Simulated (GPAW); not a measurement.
**S K ELNES/XANES of Cu2S (I4_1/amd) from DFT**

What does one-electron theory with a core hole give for the S K edge of Cu2S (I4_1/amd)?

Calculated with GPAW 26.7.0; X-ray absorption from dipole matrix elements to empty bands, plane-wave PAW LDA.

### 1. The starting structure

The structure is tetragonal, space group I4_1/amd (No. 141). The conventional cell has a = 7.006 Å, b = 7.006 Å, c = 3.806 Å, α = 90.00°, β = 90.00°, γ = 90.00°. Cu has 2 S at 2.26 Å nearest. Nearest to S lie 4 Cu at 2.26 Å. Farther neighbours and most contacts between anions are not listed.

Structure file:

```
Cu S
1.0
    -3.50312    3.50312    1.90285
     3.50312   -3.50312    1.90285
     3.50312    3.50312   -1.90285
Cu S
4 2
Direct
  0.87500 0.12500 0.25000
  0.37500 0.12500 0.25000
  0.87500 0.62500 0.75000
  0.87500 0.12500 0.75000
  0.50000 0.50000 0.00000
  0.25000 0.75000 0.50000
```

### 2. The field without a hole

A plain self-consistent run shows whether there is a gap, which decides the set-up of the core-hole run.

Contents of scf.py:

```python
import numpy as np
from ase import Atoms
from ase.parallel import parprint, paropen
from gpaw import GPAW, PW, FermiDirac, Mixer, MixerDif, setup_paths
from gpaw.test import gen
setup_paths.insert(0, '.')
gen('S', name='nch1s', xcname='LDA', corehole=(1, 0, 0), write_xml=True)
from gpaw.mpi import world
world.barrier()

atoms = Atoms('Cu4S2',
    cell=[[-3.50311612, 3.50311612, 1.90284613],
     [3.50311612, -3.50311612, 1.90284613],
     [3.50311612, 3.50311612, -1.90284613]],
    scaled_positions=[[0.875, 0.125, 0.25],
     [0.375, 0.125, 0.25],
     [0.875, 0.625, 0.75],
     [0.875, 0.125, 0.75],
     [0.5, 0.5, 0],
     [0.25, 0.75, 0.5]],
    pbc=True)
atoms.calc = calc = GPAW(legacy_gpaw=True, mode=PW(430, force_complex_dtype=True), xc='LDA', setups={4: 'nch1s'},
    kpts={'size': (7, 7, 7), 'gamma': True}, occupations=FermiDirac(0.05),
    charge=0, mixer=Mixer(0.1, 5, 50), maxiter=150,
    convergence={'density': 0.0001, 'eigenstates': 1e-6}, txt='scf.txt')
energy = atoms.get_potential_energy() + calc.get_reference_energy()
ef = calc.get_fermi_level()
out = dict(energy=energy, fermi=ef, forces=atoms.get_forces().tolist())
parprint(f'all-electron energy {energy:.4f} eV, Fermi level {ef:.4f} eV')
ev = np.array([[calc.get_eigenvalues(k, s) for k in range(len(calc.get_ibz_k_points()))] for s in range(calc.get_number_of_spins())])
out['homo'], out['lumo'], out['counts'] = ev[ev < ef].max(), ev[ev > ef].min(), sorted(set((ev < ef).sum((0, 2)).tolist()))
out['filled'] = (ev[:, 0] < ef).sum(1).tolist()
import json
with paropen('out.json', 'w') as f:
    json.dump(out, f)
```

Run with:

```
$ OMP_NUM_THREADS=1 mpirun -n 4 gpaw python scf.py
```

Numbers of over 12 decimals in the logs are rounded to 6 here.

The program printed:

```text
Input parameters:
  convergence: {density: 0.0001,
                eigenstates: 1e-06}
  kpts: {gamma: True,
         size: (7, 7, 7)}
  maxiter: 150
  mixer: {backend: pulay,
          beta: 0.1,
          method: separate,
          nmaxold: 5,
          weight: 50}
  mode: {ecut: 430.0,
         force_complex_dtype: True,
         name: pw}
  occupations: {fixmagmom: False,
                name: fermi-dirac,
                width: 0.05}
  setups: {4: nch1s}

Initialize ...

[... PAW data sets ...]

Reference energy: -201453.556077  # eV

Spin-paired calculation

[... convergence settings ...]
Symmetries present (total): 8
  [... symmetry matrices ...]

343 k-points: 7 x 7 x 7 Monkhorst-Pack grid
40 k-points in the irreducible part of the Brillouin zone
       k-points in crystal coordinates                weights
   0:     0.00000000    0.00000000    0.00000000          1/343
   1:     0.14285714   -0.14285714    0.00000000          4/343
   2:     0.14285714   -0.14285714    0.14285714          4/343
   3:     0.14285714    0.00000000    0.00000000          8/343
   4:     0.14285714    0.14285714   -0.14285714          2/343
   5:     0.28571429   -0.28571429    0.00000000          4/343
   6:     0.28571429   -0.28571429    0.14285714          8/343
   7:     0.28571429   -0.28571429    0.28571429          4/343
   8:     0.28571429   -0.14285714    0.00000000         16/343
   9:     0.28571429   -0.14285714    0.14285714          8/343
          ...
  39:     0.42857143    0.42857143    0.42857143          8/343

Wave functions: Plane wave expansion
  Cutoff energy: 430.000 eV
  Number of coefficients (min, max): 1870, 1922
  Pulay-stress correction: 0.000000 eV/Ang^3 (de/decut=0.000000)
  Using FFTW library
  Wavefunction extrapolation:
    Improved wavefunction reuse through dual PAW basis

Occupation numbers: Fermi-Dirac:
  width: 0.0500  # eV

Eigensolver
   Davidson(niter=2)

Densities:
  Coarse grid: 27*27*27 grid
  Fine grid: 54*54*54 grid
  Total Charge: 0.000000

Density mixing:
  Method: separate
  Backend: pulay
  Linear mixing parameter: 0.1
  old densities: 5
  Width of damping distribution: 1.1
  Damping of long wavelength oscillations: 50

[... Hamiltonian set-up ...]
Number of atoms: 6
Number of atomic orbitals: 44
Number of bands in calculation: 38
Number of valence electrons: 56
Bands to converge: occupied

... initialized

Initializing position-dependent things.

Density initialized from atomic densities
Creating initial wave functions:
  38 bands from LCAO basis set

          Cu   Cu Cu
            S
             Cu
                    S

Atomic positions and initial magnetic moments

Positions:
   0 Cu    -1.751558    3.503116    1.427135    ( 0.0000,  0.0000,  0.0000)
   1 Cu    -0.000000    1.751558    0.475712    ( 0.0000,  0.0000,  0.0000)
   2 Cu     1.751558    3.503116    1.427135    ( 0.0000,  0.0000,  0.0000)
   3 Cu     0.000000    5.254674    0.475712    ( 0.0000,  0.0000,  0.0000)
   4 S      0.000000    0.000000    1.902846    ( 0.0000,  0.0000,  0.0000)
   5 S      3.503116    0.000000    0.951423    ( 0.0000,  0.0000,  0.0000)

Unit cell:
           periodic     x           y           z      points  spacing
  1. axis:    yes   -3.503116    3.503116    1.902846    27     0.1239
  2. axis:    yes    3.503116   -3.503116    1.902846    27     0.1239
  3. axis:    yes    3.503116    3.503116   -1.902846    27     0.1835

  Lengths:   5.307021   5.307021   5.307021
  Angles:   97.386387  97.386387 137.977333

Effective grid spacing dv^(1/3) = 0.1680

iter:   1   -31.103200
iter:   2   -28.678068   -1.08  -1.27
iter:   3   -27.913828   -1.08  -1.50
iter:   4   -27.854731   -3.00  -1.71
iter:   5   -27.816328   -3.10  -1.88
iter:   6   -27.945739   -1.78  -2.26
iter:   7   -27.806135   -2.23  -2.03
iter:   8   -27.803090   -3.10  -2.76
iter:   9   -27.803534c  -4.68  -3.37
iter:  10   -27.803189c  -4.85  -3.26
iter:  11   -27.803185c  -4.69  -3.64
iter:  12   -27.803144c  -5.90  -3.77
iter:  13   -27.803142c  -6.62c -4.13c

Converged after 13 iterations.

Dipole moment: (-16.398371, 16.398371, 0.000000) |e|*Ang

Energy contributions relative to reference atoms: (reference = -201453.556077)

Kinetic:        -31.179487
Potential:      +21.393287
External:        +0.000000
XC:             -18.478209
Entropy (-ST):   -0.004318
Local:           +0.463427
SIC:             +0.000000
--------------------------
Free energy:    -27.805301
Extrapolated:   -27.803142

Showing only first 2 kpts
 Kpt  Band  Eigenvalues  Occupancy
  0    26      5.20792    2.00000
  0    27      5.48443    2.00000
  0    28      6.34740    0.59560
  0    29      6.71099    0.00059

  1    26      5.21312    2.00000
  1    27      6.30488    0.99633
  1    28      6.54526    0.01609
  1    29      6.68345    0.00102

Fermi level: 6.30451

No gap
No difference between direct/indirect transitions

Forces in eV/Ang:
  0 Cu   -0.00001   -0.00000    0.00000
  1 Cu    0.00000   -0.00001   -0.00000
  2 Cu    0.00001   -0.00000    0.00000
  3 Cu    0.00000    0.00001   -0.00000
  4 S     0.00000   -0.00000    0.00000
  5 S     0.00000    0.00000    0.00000
Scalar-relativistic atomic LDA calculation for S (Sulfur, Z=16)
Core hole in 1s state (1s occupation: 2.0)
450 radial gridpoints.
|------------------------------------------------|
|------------------------------------------------|
[... the atom generator's iteration count ...]

Energy contributions:
-------------------------
Kinetic:     +398.923399
XC:           -24.210329
Potential:   -772.509196
-------------------------
Total:       -397.796126

state      eigenvalue         ekin         rmax
-----------------------------------------------
1s^2.0 :   -88.078630   121.519046        0.063
2s^2.0 :    -7.745453    18.438857        0.389
2p^6.0 :    -5.751715    17.606302        0.325
3s^2.0 :    -0.634959     2.788351        1.406
3p^4.0 :    -0.261139     1.948270        1.598
-----------------------------------------------
(units: Bohr and Hartree)

Generating PAW setup
Kinetic energy of the core from tauc = 386.637961197899
Cutoffs:
rc(s)=1.840
rc(p)=1.850
rc(d)=1.700
rc(vbar)=1.720
rc(comp)=1.430
rc(nct)=1.850

Kinetic energy of the core states: 385.553617
Charge: 0.0
Core electrons: 10.0
Valence electrons: 6.0
Pseudo-core charge: 0.059824
Shape function alpha=4.890
Pseudo-electron charge 6.430847
state    eigenvalue         norm
--------------------------------
3s(2) :    -0.634959     1.191395
*s    :     0.365041
3p(4) :    -0.261139     0.997058
*p    :     0.738861
*d    :     0.000000
--------------------------------

Diagonalizing with gridspacing h=0.050

state   all-electron     PAW
-------------------------------
3s:      -0.634959    -0.635587
3p:      -0.261139    -0.261554
*d:                    0.043150
*f:                    0.074695
-------------------------------
all-electron energy -201481.3592 eV, Fermi level 6.3045 eV
```

Elapsed: 20 s, on 4 MPI ranks of Intel Xeon Platinum 8488C (Sapphire Rapids), shared host; peak memory 0.22 GiB.

The mesh shows no gap, so the system is treated as a metal and the core electron is put at the Fermi level (neutral cell).

### 3. Spectrum without a core hole, S atom 5

This cheap baseline ignores the attraction of the hole: it shows the absorber's empty states as they are in the ground state. The data set with a hole of occupation 0 only carries the core orbital.

The absorber has 4 Cu at 2.26 Å (tetrahedral, site symmetry -4m2).

Contents of xas.py:

```python
import numpy as np
from ase import Atoms
from ase.parallel import parprint, paropen
from gpaw import GPAW, PW, FermiDirac, Mixer, MixerDif, setup_paths
from gpaw.test import gen
setup_paths.insert(0, '.')
gen('S', name='nch1s', xcname='LDA', corehole=(1, 0, 0), write_xml=True)
from gpaw.mpi import world
world.barrier()

atoms = Atoms('Cu4S2',
    cell=[[-3.50311612, 3.50311612, 1.90284613],
     [3.50311612, -3.50311612, 1.90284613],
     [3.50311612, 3.50311612, -1.90284613]],
    scaled_positions=[[0.875, 0.125, 0.25],
     [0.375, 0.125, 0.25],
     [0.875, 0.625, 0.75],
     [0.875, 0.125, 0.75],
     [0.5, 0.5, 0],
     [0.25, 0.75, 0.5]],
    pbc=True)
atoms.calc = calc = GPAW(legacy_gpaw=True, mode=PW(430, force_complex_dtype=True), xc='LDA', setups={4: 'nch1s'},
    kpts={'size': (10, 10, 10), 'gamma': True}, occupations=FermiDirac(0.1),
    charge=0, mixer=Mixer(0.1, 5, 50), maxiter=150,
    convergence={'density': 0.0001, 'eigenstates': 1e-6}, txt='scf.txt')
energy = atoms.get_potential_energy() + calc.get_reference_energy()
ef = calc.get_fermi_level()
out = dict(energy=energy, fermi=ef, forces=atoms.get_forces().tolist())
parprint(f'all-electron energy {energy:.4f} eV, Fermi level {ef:.4f} eV')
ev = np.array([[calc.get_eigenvalues(k, s) for k in range(len(calc.get_ibz_k_points()))] for s in range(calc.get_number_of_spins())])
out['homo'], out['lumo'], out['counts'] = ev[ev < ef].max(), ev[ev > ef].min(), sorted(set((ev < ef).sum((0, 2)).tolist()))
out['filled'] = (ev[:, 0] < ef).sum(1).tolist()

from ase.units import Ha
from gpaw.xas import dipole_matrix_elements
nb = int(calc.get_number_of_electrons() / 2) + 59
top, nb = nb, nb + 8 + nb // 12
nscf = calc.fixed_density(kpts={'size': (7, 7, 7), 'gamma': True}, nbands=nb,
    convergence={'bands': top, 'eigenstates': 5e-3}, maxiter=60, txt='nscf.txt')
cell = atoms.cell.array
ops = [cell.T @ U.T @ np.linalg.inv(cell.T) for U in nscf.wfs.kd.symmetry.op_scc]
E = np.arange(-25, 34, 0.1)
fwhm = np.interp(E, [4, 25], [0.9, 3.5])
Y, X, zero, highest = 0, 0, 1e9, 1e9
for spin in range(nscf.get_number_of_spins()):
    wfs = nscf.wfs
    mine = wfs.bd.get_slice()  # this rank's bands
    A = dipole_matrix_elements(wfs.setups[4])
    eps = np.zeros((wfs.kd.nibzkpts, nb))
    d = np.zeros((3, A.shape[1], wfs.kd.nibzkpts, nb), complex)
    for kpt in wfs.kpt_u:
        if kpt.s == spin and 4 in kpt.P_ani:
            eps[kpt.k, mine] = kpt.eps_n * Ha
            d[:, :, kpt.k, mine] = (kpt.weight * wfs.nspins / 2) ** 0.5 * np.inner(A, kpt.P_ani[4])
    world.sum(eps)
    world.sum(d)
    T = np.einsum('amkn,bmkn->abkn', d, d.conj()).real
    T = sum(np.einsum('ai,ijkn,bj->abkn', R, T, R) for R in ops) / len(ops)
    empty = eps > ef
    zero, highest = min(zero, eps[empty].min()), min(highest, eps[:, top - 1].min())
    lines = [(eps, T, empty)] if spin == 0 else lines + [(eps, T, empty)]
for eps, T, empty in lines:
    f = np.einsum('aakn->akn', T).reshape(3, -1)
    x = eps.ravel() - zero
    w = np.interp(x, E, fwhm) / 2.35482
    g = np.exp(-0.5 * ((E[:, None] - x) / w) ** 2) / (w * (2 * np.pi) ** 0.5)
    Y = Y + (f * empty.ravel()) @ g.T
    X = X + (f * ~empty.ravel()) @ g.T
out.update(E=E.round(2).tolist(), xas=Y.tolist(), xes=X.tolist(), zero=zero, valid=highest - zero, nk=len(eps), nb=nb)
for i in range(0, len(E), 10):
    parprint(f'{E[i]:7.2f}', *(f'{v:10.3e}' for v in Y[:, i]))
import json
with paropen('out.json', 'w') as f:
    json.dump(out, f)
```

Run with:

```
$ OMP_NUM_THREADS=1 mpirun -n 4 gpaw python xas.py
```

The program printed:

```text
Input parameters:
  convergence: {density: 0.0001,
                eigenstates: 1e-06}
  kpts: {gamma: True,
         size: (10, 10, 10)}
  maxiter: 150
  mixer: {backend: pulay,
          beta: 0.1,
          method: separate,
          nmaxold: 5,
          weight: 50}
  mode: {ecut: 430.0,
         force_complex_dtype: True,
         name: pw}
  occupations: {fixmagmom: False,
                name: fermi-dirac,
[...]
*p    :     0.738861
*d    :     0.000000
--------------------------------

Diagonalizing with gridspacing h=0.050

state   all-electron     PAW
-------------------------------
3s:      -0.634959    -0.635587
3p:      -0.261139    -0.261554
*d:                    0.043150
*f:                    0.074695
-------------------------------
all-electron energy -201481.3608 eV, Fermi level 6.2298 eV
[...]
32.00  2.800e-06  2.800e-06  2.591e-06
  33.00  2.776e-06  2.776e-06  2.531e-06
[key lines of the parts left out:]
Converged after 13 iterations.
Dipole moment: (-16.398356, 16.398356, 0.000000) |e|*Ang
Free energy:    -27.811028
Fermi level: 6.22981
```

Elapsed: 68 s, on 4 MPI ranks; peak memory 0.34 GiB; 4.5 min of CPU time.

The S K spectrum, S atom 5, no core hole (energy from the lowest empty level; intensity scaled to a mean of 1 over the first 20 eV; polarised curves are means over the symmetry-equivalent atoms):

| E (eV) | isotropic | ε ⊥ c | ε ∥ c |
| --- | --- | --- | --- |
| -2.0 | 0.00 | 0.00 | 0.00 |
| -1.5 | 0.00 | 0.00 | 0.00 |
| -1.0 | 0.00 | 0.00 | 0.00 |
| -0.5 | 0.03 | 0.02 | 0.05 |
| 0.0 | 0.15 | 0.11 | 0.23 |
| 0.5 | 0.37 | 0.39 | 0.32 |
| 1.0 | 0.82 | 1.01 | 0.44 |
| 1.5 | 1.26 | 1.57 | 0.66 |
| 2.0 | 1.32 | 1.58 | 0.81 |
| 2.5 | 1.57 | 1.43 | 1.85 |
| 3.0 | 1.99 | 1.37 | 3.24 |
| 3.5 | 1.56 | 1.18 | 2.32 |
| 4.0 | 0.90 | 0.69 | 1.32 |
| 4.5 | 0.74 | 0.44 | 1.34 |
| 5.0 | 1.00 | 0.65 | 1.69 |
| 5.5 | 1.26 | 1.07 | 1.64 |
| 6.0 | 1.34 | 1.31 | 1.41 |
| 6.5 | 1.33 | 1.29 | 1.39 |
| 7.0 | 1.28 | 1.19 | 1.47 |
| 7.5 | 1.21 | 1.08 | 1.47 |
| 8.0 | 1.08 | 1.02 | 1.21 |
| 8.5 | 0.97 | 1.06 | 0.80 |
| 9.0 | 0.92 | 1.10 | 0.55 |
| 9.5 | 0.91 | 1.12 | 0.49 |
| 10.0 | 0.94 | 1.14 | 0.53 |
| 10.5 | 0.98 | 1.17 | 0.61 |
| 11.0 | 1.00 | 1.17 | 0.67 |
| 11.5 | 0.98 | 1.12 | 0.68 |
| 12.0 | 0.93 | 1.06 | 0.68 |
| 12.5 | 0.90 | 0.99 | 0.71 |
| 13.0 | 0.87 | 0.91 | 0.79 |
| 13.5 | 0.85 | 0.84 | 0.87 |
| 14.0 | 0.84 | 0.81 | 0.92 |
| 14.5 | 0.84 | 0.80 | 0.92 |
| 15.0 | 0.84 | 0.82 | 0.89 |
| 15.5 | 0.85 | 0.85 | 0.87 |
| 16.0 | 0.86 | 0.87 | 0.86 |
| 16.5 | 0.87 | 0.88 | 0.86 |
| 17.0 | 0.86 | 0.86 | 0.86 |
| 17.5 | 0.85 | 0.84 | 0.87 |
| 18.0 | 0.84 | 0.82 | 0.88 |
| 18.5 | 0.83 | 0.80 | 0.89 |
| 19.0 | 0.82 | 0.79 | 0.88 |
| 19.5 | 0.80 | 0.77 | 0.85 |
| 20.0 | 0.78 | 0.75 | 0.83 |
| 20.5 | 0.76 | 0.74 | 0.81 |
| 21.0 | 0.76 | 0.73 | 0.81 |
| 21.5 | 0.75 | 0.73 | 0.81 |
| 22.0 | 0.75 | 0.72 | 0.81 |
| 22.5 | 0.75 | 0.71 | 0.81 |
| 23.0 | 0.75 | 0.71 | 0.82 |
| 23.5 | 0.75 | 0.71 | 0.83 |
| 24.0 | 0.77 | 0.73 | 0.86 |
| 24.5 | 0.80 | 0.76 | 0.89 |
| 25.0 | 0.84 | 0.79 | 0.92 |
| 25.5 | 0.86 | 0.83 | 0.94 |
| 26.0 | 0.88 | 0.85 | 0.95 |
| 26.5 | 0.89 | 0.86 | 0.95 |
| 27.0 | 0.88 | 0.86 | 0.94 |
| 27.5 | 0.87 | 0.84 | 0.92 |
| 28.0 | 0.84 | 0.81 | 0.91 |
| 28.5 | 0.82 | 0.79 | 0.89 |
| 29.0 | 0.81 | 0.77 | 0.87 |
| 29.5 | 0.80 | 0.77 | 0.85 |
| 30.0 | 0.79 | 0.77 | 0.83 |
| 30.5 | 0.79 | 0.79 | 0.81 |
| 31.0 | 0.80 | 0.81 | 0.79 |
| 31.5 | 0.81 | 0.82 | 0.78 |
| 32.0 | 0.81 | 0.83 | 0.77 |

Main maxima below 24 eV (height): 3.0 eV (1.99), 6.1 eV (1.34) and 10.9 eV (1.00). A K edge sees empty p states on the absorber.

The same matrix elements for filled bands give the S K emission of S atom 5 (ground-state approximation; energy from the lowest empty level, largest value 1):

```csv
E (eV),emission
-24.00,0.00
-23.25,0.00
-22.50,0.00
-21.75,0.00
-21.00,0.00
-20.25,0.00
-19.50,0.00
-18.75,0.00
-18.00,0.00
-17.25,0.00
-16.50,0.00
-15.75,0.00
-15.00,0.00
-14.25,0.00
-13.50,0.00
-12.75,0.00
-12.00,0.00
-11.25,0.00
-10.50,0.00
-9.75,0.00
-9.00,0.00
-8.25,0.01
-7.50,0.15
-6.75,0.47
-6.00,0.73
-5.25,0.98
-4.50,0.72
-3.75,0.24
-3.00,0.24
-2.25,0.45
-1.50,0.51
-0.75,0.31
0.00,0.03
0.75,0.00
1.50,0.00
2.25,0.00
3.00,0.00
```

Emission maxima: -5.0 eV (1.00) and -1.8 eV (0.53).

### 4. Supercell without a hole, the energy reference

The photon energy needs a difference of total energies, so the cell and mesh of the coming hole run are first run without a hole.

scf.py: that of step 2 with these lines changed.

```diff
@@ -10,15 +10,27 @@
 
-atoms = Atoms('Cu4S2',
-    cell=[[-3.50311612, 3.50311612, 1.90284613],
-     [3.50311612, -3.50311612, 1.90284613],
-     [3.50311612, 3.50311612, -1.90284613]],
-    scaled_positions=[[0.875, 0.125, 0.25],
-     [0.375, 0.125, 0.25],
-     [0.875, 0.625, 0.75],
-     [0.875, 0.125, 0.75],
+atoms = Atoms('Cu12S6',
+    cell=[[0, 7.00623224, 0],
+     [7.00623224, 0, 0],
+     [-3.50311612, -3.50311612, -5.70853839]],
+    scaled_positions=[[0.375, 0.625, 0.75],
+     [0.04166667, 0.29166667, 0.08333333],
+     [0.70833333, 0.95833333, 0.41666667],
+     [0.20833333, 0.95833333, 0.91666667],
+     [0.875, 0.625, 0.25],
+     [0.54166667, 0.29166667, 0.58333333],
+     [0.375, 0.125, 0.75],
+     [0.04166667, 0.79166667, 0.08333333],
+     [0.70833333, 0.45833333, 0.41666667],
+     [0.70833333, 0.95833333, 0.91666667],
+     [0.375, 0.625, 0.25],
+     [0.04166667, 0.29166667, 0.58333333],
+     [0.83333333, 0.83333333, 0.66666667],
      [0.5, 0.5, 0],
+     [0.16666667, 0.16666667, 0.33333333],
+     [0.91666667, 0.41666667, 0.83333333],
+     [0.58333333, 0.08333333, 0.16666667],
      [0.25, 0.75, 0.5]],
     pbc=True)
-atoms.calc = calc = GPAW(legacy_gpaw=True, mode=PW(430, force_complex_dtype=True), xc='LDA', setups={4: 'nch1s'},
-    kpts={'size': (7, 7, 7), 'gamma': True}, occupations=FermiDirac(0.05),
+atoms.calc = calc = GPAW(legacy_gpaw=True, mode=PW(430, force_complex_dtype=True), xc='LDA', setups={12: 'nch1s'},
+    kpts={'size': (3, 3, 3), 'gamma': True}, occupations=FermiDirac(0.1),
     charge=0, mixer=Mixer(0.1, 5, 50), maxiter=150,
```

Run with:

```
$ OMP_NUM_THREADS=1 mpirun -n 4 gpaw python scf.py
```

The program printed:

```text
Input parameters:
  convergence: {density: 0.0001,
                eigenstates: 1e-06}
  kpts: {gamma: True,
         size: (3, 3, 3)}
  maxiter: 150
  mixer: {backend: pulay,
          beta: 0.1,
          method: separate,
          nmaxold: 5,
          weight: 50}
  mode: {ecut: 430.0,
         force_complex_dtype: True,
         name: pw}
  occupations: {fixmagmom: False,
                name: fermi-dirac,
[...]
<dir> UserWarning: Initial realspace grid (35,35,40) inconsistent with symmetries.
  warnings.warn(
<dir> UserWarning: Using symmetrized grid: (40,40,40).

  warnings.warn('Using symmetrized grid: ({},{},{}).\n'.format(*N_c))
<dir> UserWarning: Initial realspace grid (35,35,40) inconsistent with symmetries.
  warnings.warn(
<dir> UserWarning: Using symmetrized grid: (40,40,40).

  warnings.warn('Using symmetrized grid: ({},{},{}).\n'.format(*N_c))
all-electron energy -604444.0916 eV, Fermi level 6.1623 eV
[key lines of the parts left out:]
Converged after 15 iterations.
Dipole moment: (7.198155, -7.198155, -0.000000) |e|*Ang
Free energy:    -83.444932
Fermi level: 6.16231
```

The job ended after 46 s (4 MPI ranks; peak memory 0.38 GiB).

Reference energy: -604444.092 eV with the cores included.

(Continued in part 2 of 2.)

[Banner, clock and machine lines of the logs are left out without a mark of their own.]

[Logs are printed without paths, hosts, clocks, repeated set-up lines and the standing remarks that a program may print on its own settings, such as how far it seeks lower states.]

[Hosts, paths, dates, database ids (printed as entryN), source tags and the programs' standing remarks are cut or masked in the printed files.]

[Lists of maxima count a maximum above −3 eV only where it reaches 4 % of the highest in the window and stands out from its surroundings by 2 % of it (1.5 % where it reaches 55 %); shoulders and weaker maxima are passed over, and of the rest the first, up to two pre-edge ones and the few strongest are named.]
